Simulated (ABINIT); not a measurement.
# SiC (P6_3mc): G0W0 with ABINIT, start to end, part 2 of 3

How does a plane-wave GW calculation on SiC (P6_3mc) run from the first input to the gap?

ABINIT 10.8.3; PBE and many-body steps on it, plane waves. Known limits of the many-body steps: not at the basis limit; coarse k mesh.

So far. Step 2 (Ground state): The gap is indirect, with the least direct gap 1.10 eV higher.

## 3. Bands along the symmetry lines

Level of this step: DFT, PBE, plane waves, norm-conserving pseudopotentials (ABINIT).

The cheap functional maps the bands first; the places of the edges decide which points the dearer methods must see.

run.abi reads:

```
acell 3*1.0 Angstrom
rprim 
  3.076621010229 -0.000000000007 0.000000000000
  -1.538310505109 2.664431952678 0.000000000000
  0.000000000000 0.000000000000 15.098084320000
ntypat 2
znucl 14 6
natom 12
typat 1 1 1 1 1 1 2 2 2 2 2 2
xred 
  0.333333333333 0.666666666667 0.832986150000
  0.666666666667 0.333333333333 0.332986150000
  0.666666666667 0.333333333333 0.666500600000
  0.333333333333 0.666666666667 0.166500600000
  0.000000000000 0.000000000000 0.499729420000
  0.000000000000 0.000000000000 0.999729420000
  0.000000000000 0.000000000000 0.874366410000
  0.000000000000 0.000000000000 0.374366410000
  0.333333333333 0.666666666667 0.707996780000
  0.666666666667 0.333333333333 0.207996780000
  0.666666666667 0.333333333333 0.541521640000
  0.333333333333 0.666666666667 0.041521640000
pp_dirpath "pseudos"
pseudos "Si.upf, C.upf"
ecut 37
iscf -2
irdden 1
kptopt 0
nkpt 39
kpt 
  0.00000000 0.00000000 0.00000000
  0.12500000 0.00000000 0.00000000
  0.25000000 0.00000000 0.00000000
  0.37500000 0.00000000 0.00000000
  0.50000000 0.00000000 0.00000000
  0.45833333 0.08333333 0.00000000
  0.41666666 0.16666666 0.00000000
  0.37500000 0.25000000 0.00000000
  0.33333333 0.33333333 0.00000000
  0.25000000 0.25000000 0.00000000
  0.16666666 0.16666666 0.00000000
  0.08333333 0.08333333 0.00000000
  0.00000000 0.00000000 0.00000000
  0.00000000 0.00000000 0.12500000
  0.00000000 0.00000000 0.25000000
  0.00000000 0.00000000 0.37500000
  0.00000000 0.00000000 0.50000000
  0.12500000 0.00000000 0.50000000
  0.25000000 0.00000000 0.50000000
  0.37500000 0.00000000 0.50000000
  0.50000000 0.00000000 0.50000000
  0.45833333 0.08333333 0.50000000
  0.41666666 0.16666666 0.50000000
  0.37500000 0.25000000 0.50000000
  0.33333333 0.33333333 0.50000000
  0.25000000 0.25000000 0.50000000
  0.16666666 0.16666666 0.50000000
  0.08333333 0.08333333 0.50000000
  0.00000000 0.00000000 0.50000000
  0.50000000 0.00000000 0.50000000
  0.50000000 0.00000000 0.37500000
  0.50000000 0.00000000 0.25000000
  0.50000000 0.00000000 0.12500000
  0.50000000 0.00000000 0.00000000
  0.33333333 0.33333333 0.50000000
  0.33333333 0.33333333 0.37500000
  0.33333333 0.33333333 0.25000000
  0.33333333 0.33333333 0.12500000
  0.33333333 0.33333333 0.00000000
istwfk *1
nband 31
nbdbuf 2
tolwfr 1e-08
nstep 40
prtwf 0
prtvol 0
indata_prefix "in"
outdata_prefix "out"
tmpdata_prefix "tmp"
```

Started as:

```
$ OMP_NUM_THREADS=1 mpirun -n 8 abinit run.abi > log
```

Numbers of over 12 decimals in the logs are rounded to 6 here.

What it wrote:

```text
.Version 10.8.3 of ABINIT. v10.8.2 released Aug 2026.

 Symmetries : space group P6_3 m c (#186); Bravais hP (primitive hexag.)
[... echo of the input left out ...]
== DATASET  1 ==================================================================
-   mpi_nproc: 8, omp_nthreads: 1 (-1 if OMP is not activated)

--- !DatasetInfo
iteration_state: {dtset: 1, }
dimensions: {natom: 12, nkpt: 39, mband: 31, nsppol: 1, nspinor: 1, nspden: 1, mpw: 9054, }
cutoff_energies: {ecut:  37.0, pawecutdg:  -1.0, }
electrons: {nelect:   4.80000000E+01, charge:   0.00000000E+00, occopt:   1.00000000E+00, tsmear:   1.00000000E-02, }

 Real(R)+Recip(G) space primitive vectors, cartesian coordinates (Bohr,Bohr^-1):
 R(1)=  5.8139711  0.0000000  0.0000000  G(1)=  0.1719995  0.0993039  0.0000000
 R(2)= -2.9069856  5.0350467  0.0000000  G(2)=  0.0000000  0.1986079  0.0000000
 R(3)=  0.0000000  0.0000000 28.5312444  G(3)=  0.0000000  0.0000000  0.0350493
 Unit cell volume ucvol=  8.3521269E+02 bohr^3
 Angles (23,13,12)=  9.00000000E+01  9.00000000E+01  1.20000000E+02 degrees

 getcut: wavevector=  0.0000  0.0000  0.0000  ngfft=  32  32 160
         ecut(hartree)=     37.000   => boxcut(ratio)=   2.01007

--- Pseudopotential description ------------------------------------------------
- Si Generated using ONCVPSP code by D. R. Hamann
- 14.00000   4.00000  171031                  znucl, zion, pspdat
12 -101130 2 -1 1510                          pspcod,pspxc,lmax,lloc,mmax
     nproj     2     2     2
  pspatm : epsatm=    9.34321561
         --- l  ekb(1:nproj) -->
             0    5.168965    0.829883
             1    2.571282    0.578307
             2   -2.427311   -0.488097
 pspatm: atomic psp has been read  and splines computed

- C Generated using ONCVPSP code by D. R. Hamann
-  6.00000   4.00000  171031                  znucl, zion, pspdat
12 -101130 1 -1 1248                          pspcod,pspxc,lmax,lloc,mmax
     nproj     2     2     0
  pspatm : epsatm=    4.31346680
         --- l  ekb(1:nproj) -->
[...]
pspatm: atomic psp has been read  and splines computed

--------------------------------------------------------------------------------

================================================================================
 prteigrs : about to open file out_EIG
 Non-SCF case, kpt    1 (  0.00000  0.00000  0.00000), residuals and eigenvalues=
  8.56E-09  7.61E-09  3.58E-09  3.19E-09  3.08E-09  3.96E-09  4.12E-09  1.85E-09
  5.06E-09  2.68E-09  4.68E-09  4.04E-09  5.41E-09  5.58E-09  6.95E-09  3.15E-09
  9.58E-09  4.76E-09  6.06E-09  3.70E-09  9.10E-09  3.92E-09  6.42E-09  8.97E-09
  8.54E-09  6.24E-09  4.96E-09  6.60E-09  8.81E-09  3.37E-06  2.13E-05
 -3.1508E-01 -2.9590E-01 -2.9455E-01 -2.3954E-01 -2.3845E-01 -1.8363E-01
 -6.2412E-02  2.4020E-02  2.5474E-02  1.6465E-01  1.6567E-01  2.1190E-01
  2.1190E-01  2.1877E-01  2.1877E-01  2.2279E-01  2.2279E-01  2.4002E-01
[...]
- [ -2.9069856,   5.0350467,   0.0000000, ]
- [  0.0000000,   0.0000000,  28.5312444, ]
lattice_lengths: [   5.81397,    5.81397,   28.53124, ]
lattice_angles: [ 90.000,  90.000, 120.000, ] # degrees, (23, 13, 12)
lattice_volume:   8.3521269E+02
convergence: {deltae:  0.000E+00, res2:  0.000E+00, residm:  9.997E-09, diffor:  0.000E+00, }
etotal    :  -6.16177741E+01
entropy   :   0.00000000E+00
fermie    :   2.54115613E-01
cartesian_stress_tensor: null
pressure_GPa: null
xred      :
- [  3.3333E-01,   6.6667E-01,   8.3299E-01, Si]
- [  6.6667E-01,   3.3333E-01,   3.3299E-01, Si]
- [  6.6667E-01,   3.3333E-01,   6.6650E-01, Si]
- [  3.3333E-01,   6.6667E-01,   1.6650E-01, Si]
- [  0.0000E+00,  -3.7007E-17,   4.9973E-01, Si]
- [  0.0000E+00,  -3.7007E-17,   9.9973E-01, Si]
- [  0.0000E+00,  -3.7007E-17,   8.7437E-01,  C]
- [  0.0000E+00,  -3.7007E-17,   3.7437E-01,  C]
- [  3.3333E-01,   6.6667E-01,   7.0800E-01,  C]
- [  6.6667E-01,   3.3333E-01,   2.0800E-01,  C]
- [  6.6667E-01,   3.3333E-01,   5.4152E-01,  C]
- [  3.3333E-01,   6.6667E-01,   4.1522E-02,  C]
cartesian_forces: null
force_length_stats: {min: null, max: null, mean: null, }

 Integrated electronic density in atomic spheres:
 ------------------------------------------------
 Atom  Sphere_radius  Integrated_density
[...]
================================================================================

 ----iterations are completed or convergence reached----

 Mean square residual over all n,k,spin=   58.533E-10; max=  99.966E-10
 reduced coordinates (array xred) for   12 atoms
[...]
0.666666666667      0.333333333333      0.541521640000
       0.333333333333      0.666666666667      0.041521640000

 cartesian coordinates (angstrom) at end:
    1      3.67e-12     1.776288    12.576495
    2      1.538311     0.888144     5.027453
    3      1.538311     0.888144    10.062882
[...]
11      1.538311     0.888144     8.175939
   12      3.67e-12     1.776288     0.626897
 length scales=  1.889726125908  1.889726125908  1.889726125908 bohr
              =  1.000000000000  1.000000000000  1.000000000000 angstroms
 prteigrs : about to open file out_EIG
 Eigenvalues (hartree) for nkpt=  39  k points:
 kpt#   1, nband= 31, wtk=  1.00000, kpt=  0.0000  0.0000  0.0000 (reduced coord)
[...]
kpt#   2, nband= 31, wtk=  1.00000, kpt=  0.1250  0.0000  0.0000 (reduced coord)
[...]
kpt#   3, nband= 31, wtk=  1.00000, kpt=  0.2500  0.0000  0.0000 (reduced coord)
[...]
kpt#  38, nband= 31, wtk=  1.00000, kpt=  0.3333  0.3333  0.1250 (reduced coord)
[...]
0.38328    0.38328    0.39451    0.43850    0.47595    0.47596    0.50512
 kpt#  39, nband= 31, wtk=  1.00000, kpt=  0.3333  0.3333  0.0000 (reduced coord)
[...]
-0.01971   -0.00754    0.00468    0.00468    0.03257    0.03257    0.04506    0.07853
   0.08596    0.08596    0.13023    0.13023    0.13784    0.17250    0.17778    0.17778
   0.38239    0.38239    0.39300    0.44097    0.48265    0.48275    0.49839

== END DATASET(S) ==============================================================
================================================================================

 -outvars: echo values of variables after computation  --------
            nband          31
             nkpt          39
          spgroup         186
 [... the other variables as echoed above ...]

 Calculation completed.
```

The job ended after 30 s (8 MPI ranks of Arm Neoverse V2, shared host; peak memory 0.77 GiB; 4 min of CPU time).

This step gave:

| Property | Result |
| --- | --- |
| gap | 2.022 eV |
| k of the valence top | 0, 0, 0 |
| k of the conduction bottom | 0.5, 0, 0.25 |
| least direct gap | 3.130 eV |

The gap is 2.022 eV, −0.004 eV from the run before at this level.

Electronic bands along the path, in eV, zero at the top of the highest filled band:

| point | band 21 | band 22 | band 23 | band 24 | band 25 | band 26 | band 27 | band 28 |
| --- | --- | --- | --- | --- | --- | --- | --- | --- |
| Γ | -0.30 | -0.04 | 0.00 | 0.00 | 5.20 | 5.37 | 5.78 | 6.29 |
| halfway | -1.15 | -1.12 | -0.71 | -0.53 | 3.68 | 3.91 | 4.39 | 5.02 |
| M | -1.82 | -1.79 | -1.67 | -1.10 | 2.03 | 2.22 | 3.22 | 3.90 |
| halfway | -2.44 | -2.23 | -2.01 | -1.77 | 2.85 | 3.53 | 4.51 | 4.95 |
| K | -3.16 | -2.22 | -2.08 | -2.08 | 3.49 | 3.49 | 3.78 | 5.08 |
| halfway | -1.79 | -1.74 | -1.30 | -0.72 | 4.82 | 4.88 | 4.98 | 5.07 |
| Γ | -0.30 | -0.04 | 0.00 | 0.00 | 5.20 | 5.37 | 5.78 | 6.29 |
| halfway | -0.20 | -0.20 | -0.03 | -0.03 | 5.22 | 5.34 | 5.86 | 6.20 |
| A | -0.10 | -0.10 | -0.10 | -0.10 | 5.27 | 5.27 | 6.02 | 6.02 |
| halfway | -1.00 | -1.00 | -0.71 | -0.71 | 3.79 | 3.79 | 4.74 | 4.74 |
| L | -1.72 | -1.72 | -1.31 | -1.31 | 2.07 | 2.07 | 3.44 | 3.44 |
| halfway | -2.68 | -2.68 | -1.67 | -1.67 | 3.22 | 3.22 | 4.49 | 4.49 |
| H | -2.64 | -2.64 | -2.27 | -2.27 | 3.67 | 3.67 | 4.35 | 4.35 |
| halfway | -1.96 | -1.96 | -0.85 | -0.85 | 4.75 | 4.75 | 5.14 | 5.14 |
| A | -0.10 | -0.10 | -0.10 | -0.10 | 5.27 | 5.27 | 6.02 | 6.02 |
| jump to L | -1.72 | -1.72 | -1.31 | -1.31 | 2.07 | 2.07 | 3.44 | 3.44 |
| halfway | -2.00 | -1.64 | -1.54 | -1.16 | 2.02 | 2.17 | 3.29 | 3.68 |
| M | -1.82 | -1.79 | -1.67 | -1.10 | 2.03 | 2.22 | 3.22 | 3.90 |
| jump to H | -2.64 | -2.64 | -2.27 | -2.27 | 3.67 | 3.67 | 4.35 | 4.35 |
| halfway | -2.99 | -2.34 | -2.16 | -2.16 | 3.58 | 3.58 | 3.94 | 4.84 |
| K | -3.16 | -2.22 | -2.08 | -2.08 | 3.49 | 3.49 | 3.78 | 5.08 |

## 4. Empty states on the mesh, 3×3×1 mesh, 233 bands

The sums over transitions need many empty states on a uniform mesh; this step solves for them.

run.abi reads:

```
acell 3*1.0 Angstrom
rprim 
  3.076621010229 -0.000000000007 0.000000000000
  -1.538310505109 2.664431952678 0.000000000000
  0.000000000000 0.000000000000 15.098084320000
ntypat 2
znucl 14 6
natom 12
typat 1 1 1 1 1 1 2 2 2 2 2 2
xred 
  0.333333333333 0.666666666667 0.832986150000
  0.666666666667 0.333333333333 0.332986150000
  0.666666666667 0.333333333333 0.666500600000
  0.333333333333 0.666666666667 0.166500600000
  0.000000000000 0.000000000000 0.499729420000
  0.000000000000 0.000000000000 0.999729420000
  0.000000000000 0.000000000000 0.874366410000
  0.000000000000 0.000000000000 0.374366410000
  0.333333333333 0.666666666667 0.707996780000
  0.666666666667 0.333333333333 0.207996780000
  0.666666666667 0.333333333333 0.541521640000
  0.333333333333 0.666666666667 0.041521640000
pp_dirpath "pseudos"
pseudos "Si.upf, C.upf"
ecut 37
ngkpt 3 3 1
nshiftk 1
shiftk 0 0 0
kptopt 1
chksymbreak 0
iscf -2
irdden 1
istwfk *1
nband 233
nbdbuf 20
tolwfr 1e-09
nstep 60
prtvol 0
indata_prefix "in"
outdata_prefix "out"
tmpdata_prefix "tmp"
```

Started as:

```
$ OMP_NUM_THREADS=2 mpirun -n 3 abinit run.abi > log
```

What it wrote:

```text
.Version 10.8.3 of ABINIT. v10.8.2 released Aug 2026.

 Symmetries : space group P6_3 m c (#186); Bravais hP (primitive hexag.)
[... echo of the input left out ...]
== DATASET  1 ==================================================================
-   mpi_nproc: 3, omp_nthreads: 2 (-1 if OMP is not activated)

--- !DatasetInfo
iteration_state: {dtset: 1, }
dimensions: {natom: 12, nkpt: 3, mband: 233, nsppol: 1, nspinor: 1, nspden: 1, mpw: 9054, }
cutoff_energies: {ecut:  37.0, pawecutdg:  -1.0, }
electrons: {nelect:   4.80000000E+01, charge:   0.00000000E+00, occopt:   1.00000000E+00, tsmear:   1.00000000E-02, }

 Real(R)+Recip(G) space primitive vectors, cartesian coordinates (Bohr,Bohr^-1):
 R(1)=  5.8139711  0.0000000  0.0000000  G(1)=  0.1719995  0.0993039  0.0000000
 R(2)= -2.9069856  5.0350467  0.0000000  G(2)=  0.0000000  0.1986079  0.0000000
 R(3)=  0.0000000  0.0000000 28.5312444  G(3)=  0.0000000  0.0000000  0.0350493
 Unit cell volume ucvol=  8.3521269E+02 bohr^3
 Angles (23,13,12)=  9.00000000E+01  9.00000000E+01  1.20000000E+02 degrees

 getcut: wavevector=  0.0000  0.0000  0.0000  ngfft=  32  32 160
         ecut(hartree)=     37.000   => boxcut(ratio)=   2.01007

--- Pseudopotential description ------------------------------------------------
- Si Generated using ONCVPSP code by D. R. Hamann
- 14.00000   4.00000  171031                  znucl, zion, pspdat
12 -101130 2 -1 1510                          pspcod,pspxc,lmax,lloc,mmax
     nproj     2     2     2
  pspatm : epsatm=    9.34321561
         --- l  ekb(1:nproj) -->
             0    5.168965    0.829883
             1    2.571282    0.578307
             2   -2.427311   -0.488097
 pspatm: atomic psp has been read  and splines computed

- C Generated using ONCVPSP code by D. R. Hamann
-  6.00000   4.00000  171031                  znucl, zion, pspdat
12 -101130 1 -1 1248                          pspcod,pspxc,lmax,lloc,mmax
     nproj     2     2     0
  pspatm : epsatm=    4.31346680
         --- l  ekb(1:nproj) -->
[...]
pspatm: atomic psp has been read  and splines computed

--------------------------------------------------------------------------------

================================================================================
 prteigrs : about to open file out_EIG
 Non-SCF case, kpt    1 (  0.00000  0.00000  0.00000), residuals and eigenvalues=
  2.00E-10  7.73E-11  1.26E-10  4.66E-11  3.52E-11  4.51E-11  5.67E-10  7.57E-11
  5.77E-11  1.27E-10  1.04E-10  1.24E-10  1.91E-10  1.20E-10  1.60E-10  8.70E-11
  1.25E-10  1.07E-10  1.98E-10  1.02E-10  2.10E-10  1.89E-10  1.48E-10  1.86E-10
[...]
6.75E-04
 -3.1508E-01 -2.9590E-01 -2.9455E-01 -2.3954E-01 -2.3845E-01 -1.8363E-01
 -6.2412E-02  2.4020E-02  2.5474E-02  1.6465E-01  1.6567E-01  2.1190E-01
  2.1190E-01  2.1877E-01  2.1877E-01  2.2279E-01  2.2279E-01  2.4002E-01
[...]
2.6732E+00  2.6747E+00  2.6747E+00  2.6939E+00  2.6939E+00  2.7123E+00
  2.7273E+00  2.7273E+00  2.7512E+00  2.7512E+00  2.7613E+00  2.7613E+00
  2.7633E+00  2.7844E+00  2.7859E+00  2.7933E+00  2.8031E+00
 prteigrs : prtvol=0 or 1, do not print more k-points.

--- !ResultsGS
iteration_state: {dtset: 1, }
comment   : Summary of ground state results
lattice_vectors:
- [  5.8139711,  -0.0000000,   0.0000000, ]
- [ -2.9069856,   5.0350467,   0.0000000, ]
- [  0.0000000,   0.0000000,  28.5312444, ]
lattice_lengths: [   5.81397,    5.81397,   28.53124, ]
lattice_angles: [ 90.000,  90.000, 120.000, ] # degrees, (23, 13, 12)
lattice_volume:   8.3521269E+02
convergence: {deltae:  0.000E+00, res2:  0.000E+00, residm:  9.912E-10, diffor:  0.000E+00, }
etotal    :  -6.16177741E+01
entropy   :   0.00000000E+00
fermie    :   2.54115613E-01
cartesian_stress_tensor: null
pressure_GPa: null
xred      :
- [  3.3333E-01,   6.6667E-01,   8.3299E-01, Si]
- [  6.6667E-01,   3.3333E-01,   3.3299E-01, Si]
- [  6.6667E-01,   3.3333E-01,   6.6650E-01, Si]
- [  3.3333E-01,   6.6667E-01,   1.6650E-01, Si]
- [  0.0000E+00,  -3.7007E-17,   4.9973E-01, Si]
- [  0.0000E+00,  -3.7007E-17,   9.9973E-01, Si]
- [  0.0000E+00,  -3.7007E-17,   8.7437E-01,  C]
- [  0.0000E+00,  -3.7007E-17,   3.7437E-01,  C]
- [  3.3333E-01,   6.6667E-01,   7.0800E-01,  C]
- [  6.6667E-01,   3.3333E-01,   2.0800E-01,  C]
- [  6.6667E-01,   3.3333E-01,   5.4152E-01,  C]
- [  3.3333E-01,   6.6667E-01,   4.1522E-02,  C]
cartesian_forces: null
force_length_stats: {min: null, max: null, mean: null, }

 Integrated electronic density in atomic spheres:
 ------------------------------------------------
 Atom  Sphere_radius  Integrated_density
[...]
================================================================================

 ----iterations are completed or convergence reached----

 Mean square residual over all n,k,spin=   35.612E-11; max=  99.116E-11
 reduced coordinates (array xred) for   12 atoms
[...]
0.666666666667      0.333333333333      0.541521640000
       0.333333333333      0.666666666667      0.041521640000

 cartesian coordinates (angstrom) at end:
    1      3.67e-12     1.776288    12.576495
    2      1.538311     0.888144     5.027453
    3      1.538311     0.888144    10.062882
[...]
11      1.538311     0.888144     8.175939
   12      3.67e-12     1.776288     0.626897
 length scales=  1.889726125908  1.889726125908  1.889726125908 bohr
              =  1.000000000000  1.000000000000  1.000000000000 angstroms
 prteigrs : about to open file out_EIG
 Eigenvalues (hartree) for nkpt=   3  k points:
 kpt#   1, nband=233, wtk=  0.11111, kpt=  0.0000  0.0000  0.0000 (reduced coord)
[...]
2.67322    2.67467    2.67467    2.69390    2.69390    2.71226    2.72728    2.72729
   2.75121    2.75124    2.76129    2.76132    2.76327    2.78442    2.78586    2.79328
   2.80313
 prteigrs : prtvol=0 or 1, do not print more k-points.

== END DATASET(S) ==============================================================
================================================================================

 -outvars: echo values of variables after computation  --------
            nband         233
             nkpt           3
          spgroup         186
 [... the other variables as echoed above ...]

 Calculation completed.
```

Elapsed: 61 s, on 3 MPI ranks; peak memory 0.39 GiB; 4.6 min of CPU time.

Numbers from this step:

```yaml
gap: 2.828 eV
k_of_the_valence_top: 0, 0, 0
k_of_the_conduction_bottom: 0.3333, 0, 0
least_direct_gap: 3.654 eV
k_points_computed: 3
lowest_point_of_the_top_converged_band_above_the_valence_top: 64.7607 eV
```

On this mesh the gap is 2.828 eV. The earlier step found 2.027 eV, so this mesh misses an edge.

[end of part 2 of 3]

[Paths, hosts, dates, memory and timing lines, banners, echoed tables and standing remarks are left out of the program output.]

[Logs are printed without paths, hosts, clocks, repeated set-up lines and the standing remarks that a program may print on its own settings, such as how far it seeks lower states.]

[Runs of the session that timed out or met a known fault of the program may be left out.]

[Hosts, paths, dates, database ids (printed as entryN), source tags and the programs' standing remarks are cut or masked in the printed files.]

[G0W0 gaps are taken among the corrected bands and points alone; a level outside them can change the order at an edge.]

[Where the unnamed code stands beside ABINIT at settings called matched, ABINIT's density can come from a denser mesh and the files from another edition; pairs whose starting gaps differed by over 0.03 eV were left out, so agreement reads better than it is.]
